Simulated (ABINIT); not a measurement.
# LiF (P6_3mc): G0W0 in ABINIT against the screening cutoff in the self-energy, part 2 of 2

Wanted: the cheapest screening cutoff in the self-energy that holds the gap of LiF (P6_3mc).

ABINIT 10.8.3; LDA and many-body steps on it, plane waves. Known limits of the many-body steps: not at the basis limit; coarse k mesh.

So far. Step 2 (Screening, 3×3×2 mesh, 73 bands, screening to 176.9 eV): Local fields lower ε∞ by 5 %. On a Γ-centred mesh this coarse the value itself is usually too large, while a short band sum pulls it down. Step 5 (2.3 Ha): The gap on the mesh goes from 7.63 eV to 12.96 eV, a correction of +5.33 eV.

## (6) 3.2 Ha

Level of this step: G0W0 on LDA, plane waves, norm-conserving pseudopotentials (ABINIT).

run.abi

```
acell 3*1.0 Angstrom
rprim 
  3.060939817494 -0.000000000024 0.000000000000
  -1.530469908727 2.650851641417 0.000000000000
  0.000000000000 0.000000000000 4.807324570000
ntypat 2
znucl 3 9
natom 4
typat 1 1 2 2
xred 
  0.333333333333 0.666666666667 0.381154260000
  0.666666666667 0.333333333333 0.881154260000
  0.333333333333 0.666666666667 0.993843740000
  0.666666666667 0.333333333333 0.493843740000
pp_dirpath "pseudos"
pseudos "Li.upf, F.upf"
ecut 36
ngkpt 3 3 2
nshiftk 1
shiftk 0 0 0
kptopt 1
chksymbreak 0
istwfk *1
occopt 1
irdwfk 1
optdriver 4
nband 73
gwcalctyp 0
ecutsigx 36
symsigma 1
nkptgw 1
kptgw 
  0.0000000000 0.0000000000 0.0000000000
bdgw 
  8 12
ecuteps 3.2
irdscr 1
ppmodel 1
indata_prefix "in"
outdata_prefix "out"
tmpdata_prefix "tmp"
```

Command:

```bash
$ OMP_NUM_THREADS=1 mpirun -n 4 abinit run.abi > log
```

The program printed:

```text
.Version 10.8.3 of ABINIT. v10.8.2 released Aug 2026.

 Symmetries : space group P6_3 m c (#186); Bravais hP (primitive hexag.)
[... echo of the input left out ...]
== DATASET  1 ==================================================================
-   mpi_nproc: 4, omp_nthreads: 1 (-1 if OMP is not activated)

--- !DatasetInfo
iteration_state: {dtset: 1, }
dimensions: {natom: 4, nkpt: 6, mband: 73, nsppol: 1, nspinor: 1, nspden: 1, mpw: 2730, }
cutoff_energies: {ecut:  36.0, pawecutdg:  -1.0, }
[...]
10  -2.751 -22.530 -30.170   4.180   0.843  -0.186 -25.447  -2.918  -5.669
       11   4.878  -9.847  -4.920  -2.767   0.902  -0.109  -7.900   1.947   6.825
       12   9.090 -12.247  -6.707  -2.647   0.890  -0.124  -9.673   2.573  11.663

== END DATASET(S) ==============================================================
================================================================================

 -outvars: echo values of variables after computation  --------
           etotal      0.0000000000E+00
            nband          73
             nkpt           6
          spgroup         186
 [... the other variables as echoed above ...]

 Calculation completed.
```

The job ended after 1.9 s (4 MPI ranks of Arm Neoverse V2, shared host; peak memory 0.1 GiB; 7.2 s of CPU time).

This step gave:

- G0W0 gap on the points computed: 12.49 eV
- starting gap on the mesh: 7.629 eV
- k of the valence top: 0, 0, 0
- k of the conduction bottom: 0, 0, 0
- least direct G0W0 gap on the computed points: 12.49 eV

Against the run before, the gap moves by −0.466 eV.

## (7) 4.9 Ha

run.abi: that of step 6 with these lines changed.

```diff
@@ -35,3 +35,3 @@
   8 12
-ecuteps 3.2
+ecuteps 4.9
 irdscr 1
```

The program printed:

```text
.Version 10.8.3 of ABINIT. v10.8.2 released Aug 2026.

 Symmetries : space group P6_3 m c (#186); Bravais hP (primitive hexag.)
[... echo of the input left out ...]
== DATASET  1 ==================================================================
-   mpi_nproc: 4, omp_nthreads: 1 (-1 if OMP is not activated)

--- !DatasetInfo
iteration_state: {dtset: 1, }
dimensions: {natom: 4, nkpt: 6, mband: 73, nsppol: 1, nspinor: 1, nspden: 1, mpw: 2730, }
cutoff_energies: {ecut:  36.0, pawecutdg:  -1.0, }
[...]
10  -2.751 -22.530 -30.170   4.516   0.831  -0.204 -25.125  -2.595  -5.347
       11   4.878  -9.847  -4.920  -2.661   0.900  -0.111  -7.808   2.039   6.917
       12   9.090 -12.247  -6.707  -2.559   0.886  -0.129  -9.606   2.640  11.730

== END DATASET(S) ==============================================================
================================================================================

 -outvars: echo values of variables after computation  --------
           etotal      0.0000000000E+00
            nband          73
             nkpt           6
          spgroup         186
 [... the other variables as echoed above ...]

 Calculation completed.
```

Run time: 2.2 s. Hardware: 4 MPI ranks; peak memory 0.11 GiB.

Numbers from this step:

| Property | Result |
| --- | --- |
| G0W0 gap on the points computed | 12.26 eV |
| starting gap on the mesh | 7.629 eV |
| k of the valence top | 0, 0, 0 |
| k of the conduction bottom | 0, 0, 0 |
| least direct G0W0 gap on the computed points | 12.26 eV |

Against the run before, the gap moves by −0.230 eV.

## (8) 6.5 Ha

run.abi: that of step 7 with these lines changed.

```diff
@@ -35,3 +35,3 @@
   8 12
-ecuteps 4.9
+ecuteps 6.5
 irdscr 1
```

The program printed:

```text
.Version 10.8.3 of ABINIT. v10.8.2 released Aug 2026.

 Symmetries : space group P6_3 m c (#186); Bravais hP (primitive hexag.)
[... echo of the input left out ...]
== DATASET  1 ==================================================================
-   mpi_nproc: 4, omp_nthreads: 1 (-1 if OMP is not activated)

--- !DatasetInfo
iteration_state: {dtset: 1, }
dimensions: {natom: 4, nkpt: 6, mband: 73, nsppol: 1, nspinor: 1, nspden: 1, mpw: 2730, }
cutoff_energies: {ecut:  36.0, pawecutdg:  -1.0, }
[...]
10  -2.751 -22.530 -30.170   4.664   0.825  -0.212 -24.985  -2.456  -5.207
       11   4.878  -9.847  -4.920  -2.601   0.899  -0.113  -7.757   2.091   6.969
       12   9.090 -12.247  -6.707  -2.520   0.884  -0.131  -9.577   2.670  11.760

== END DATASET(S) ==============================================================
================================================================================

 -outvars: echo values of variables after computation  --------
           etotal      0.0000000000E+00
            nband          73
             nkpt           6
          spgroup         186
 [... the other variables as echoed above ...]

 Calculation completed.
```

The job ended after 2.9 s (4 MPI ranks; peak memory 0.12 GiB).

This step gave:

| Quantity | Value |
| --- | --- |
| G0W0 gap on the points computed | 12.18 eV |
| starting gap on the mesh | 7.629 eV |
| k of the valence top | 0, 0, 0 |
| k of the conduction bottom | 0, 0, 0 |
| least direct G0W0 gap on the computed points | 12.18 eV |

Against the run before, the gap moves by −0.088 eV.

## (9) The runs together

Times are wall times on 4 MPI ranks of Arm Neoverse V2, shared host, good to a factor of about two. A run's time includes the screening step that it read.

```csv
run,mesh,bands,screening cutoff (eV),DFT gap (eV),gap on the mesh (eV),direct (eV),ε∞ used,time
0.7 Ha,3×3×2,73,19,7.629,15.120,15.120,1.86,6.5 s
1.3 Ha,3×3×2,73,35.4,7.629,13.284,13.284,1.86,6.5 s
2.3 Ha,3×3×2,73,62.6,7.629,12.960,12.960,1.86,6.5 s
3.2 Ha,3×3×2,73,87.1,7.629,12.494,12.494,1.86,6.6 s
4.9 Ha,3×3×2,73,133.3,7.629,12.264,12.264,1.86,6.9 s
6.5 Ha,3×3×2,73,176.9,7.629,12.176,12.176,1.86,7.6 s
```

## (10) Summary of results

```yaml
0p7_ha: 15.120 eV
1p3_ha: 13.284 eV
2p3_ha: 12.960 eV
3p2_ha: 12.494 eV
4p9_ha: 12.264 eV
6p5_ha: 12.176 eV
known_limits: not at the basis limit; coarse k mesh
```

In words: The setting moved: screening cutoff in the self-energy. From 0.7 Ha to 6.5 Ha the gap moves by −2.94 eV. The last step still moves it by −0.088 eV. Bands and screening cutoff are coupled, so a series along one setting does not show full convergence. Bands and cutoff are finite, so the gap is not at the basis limit. The miss can reach some tenths of an eV and take either sign; the mesh is an error of its own. In the G0W0 runs levels were corrected at 1 k point alone, so a gap called «on the mesh» is the least over those, and an edge elsewhere would be missed. The 3×3×2 mesh is coarse for this cell, which bears on the long-range parts of exchange and screening.

[Paths, hosts, dates, memory and timing lines, banners, echoed tables and standing remarks are left out of the program output.]

[Logs are printed without paths, hosts, clocks, repeated set-up lines and the standing remarks that a program may print on its own settings, such as how far it seeks lower states.]

[Runs of the session that timed out or met a known fault of the program may be left out.]

[Hosts, paths, dates, database ids (printed as entryN), source tags and the programs' standing remarks are cut or masked in the printed files.]

[G0W0 gaps are taken among the corrected bands and points alone; a level outside them can change the order at an edge.]

[Where the unnamed code stands beside ABINIT at settings called matched, ABINIT's density can come from a denser mesh and the files from another edition; pairs whose starting gaps differed by over 0.03 eV were left out, so agreement reads better than it is.]
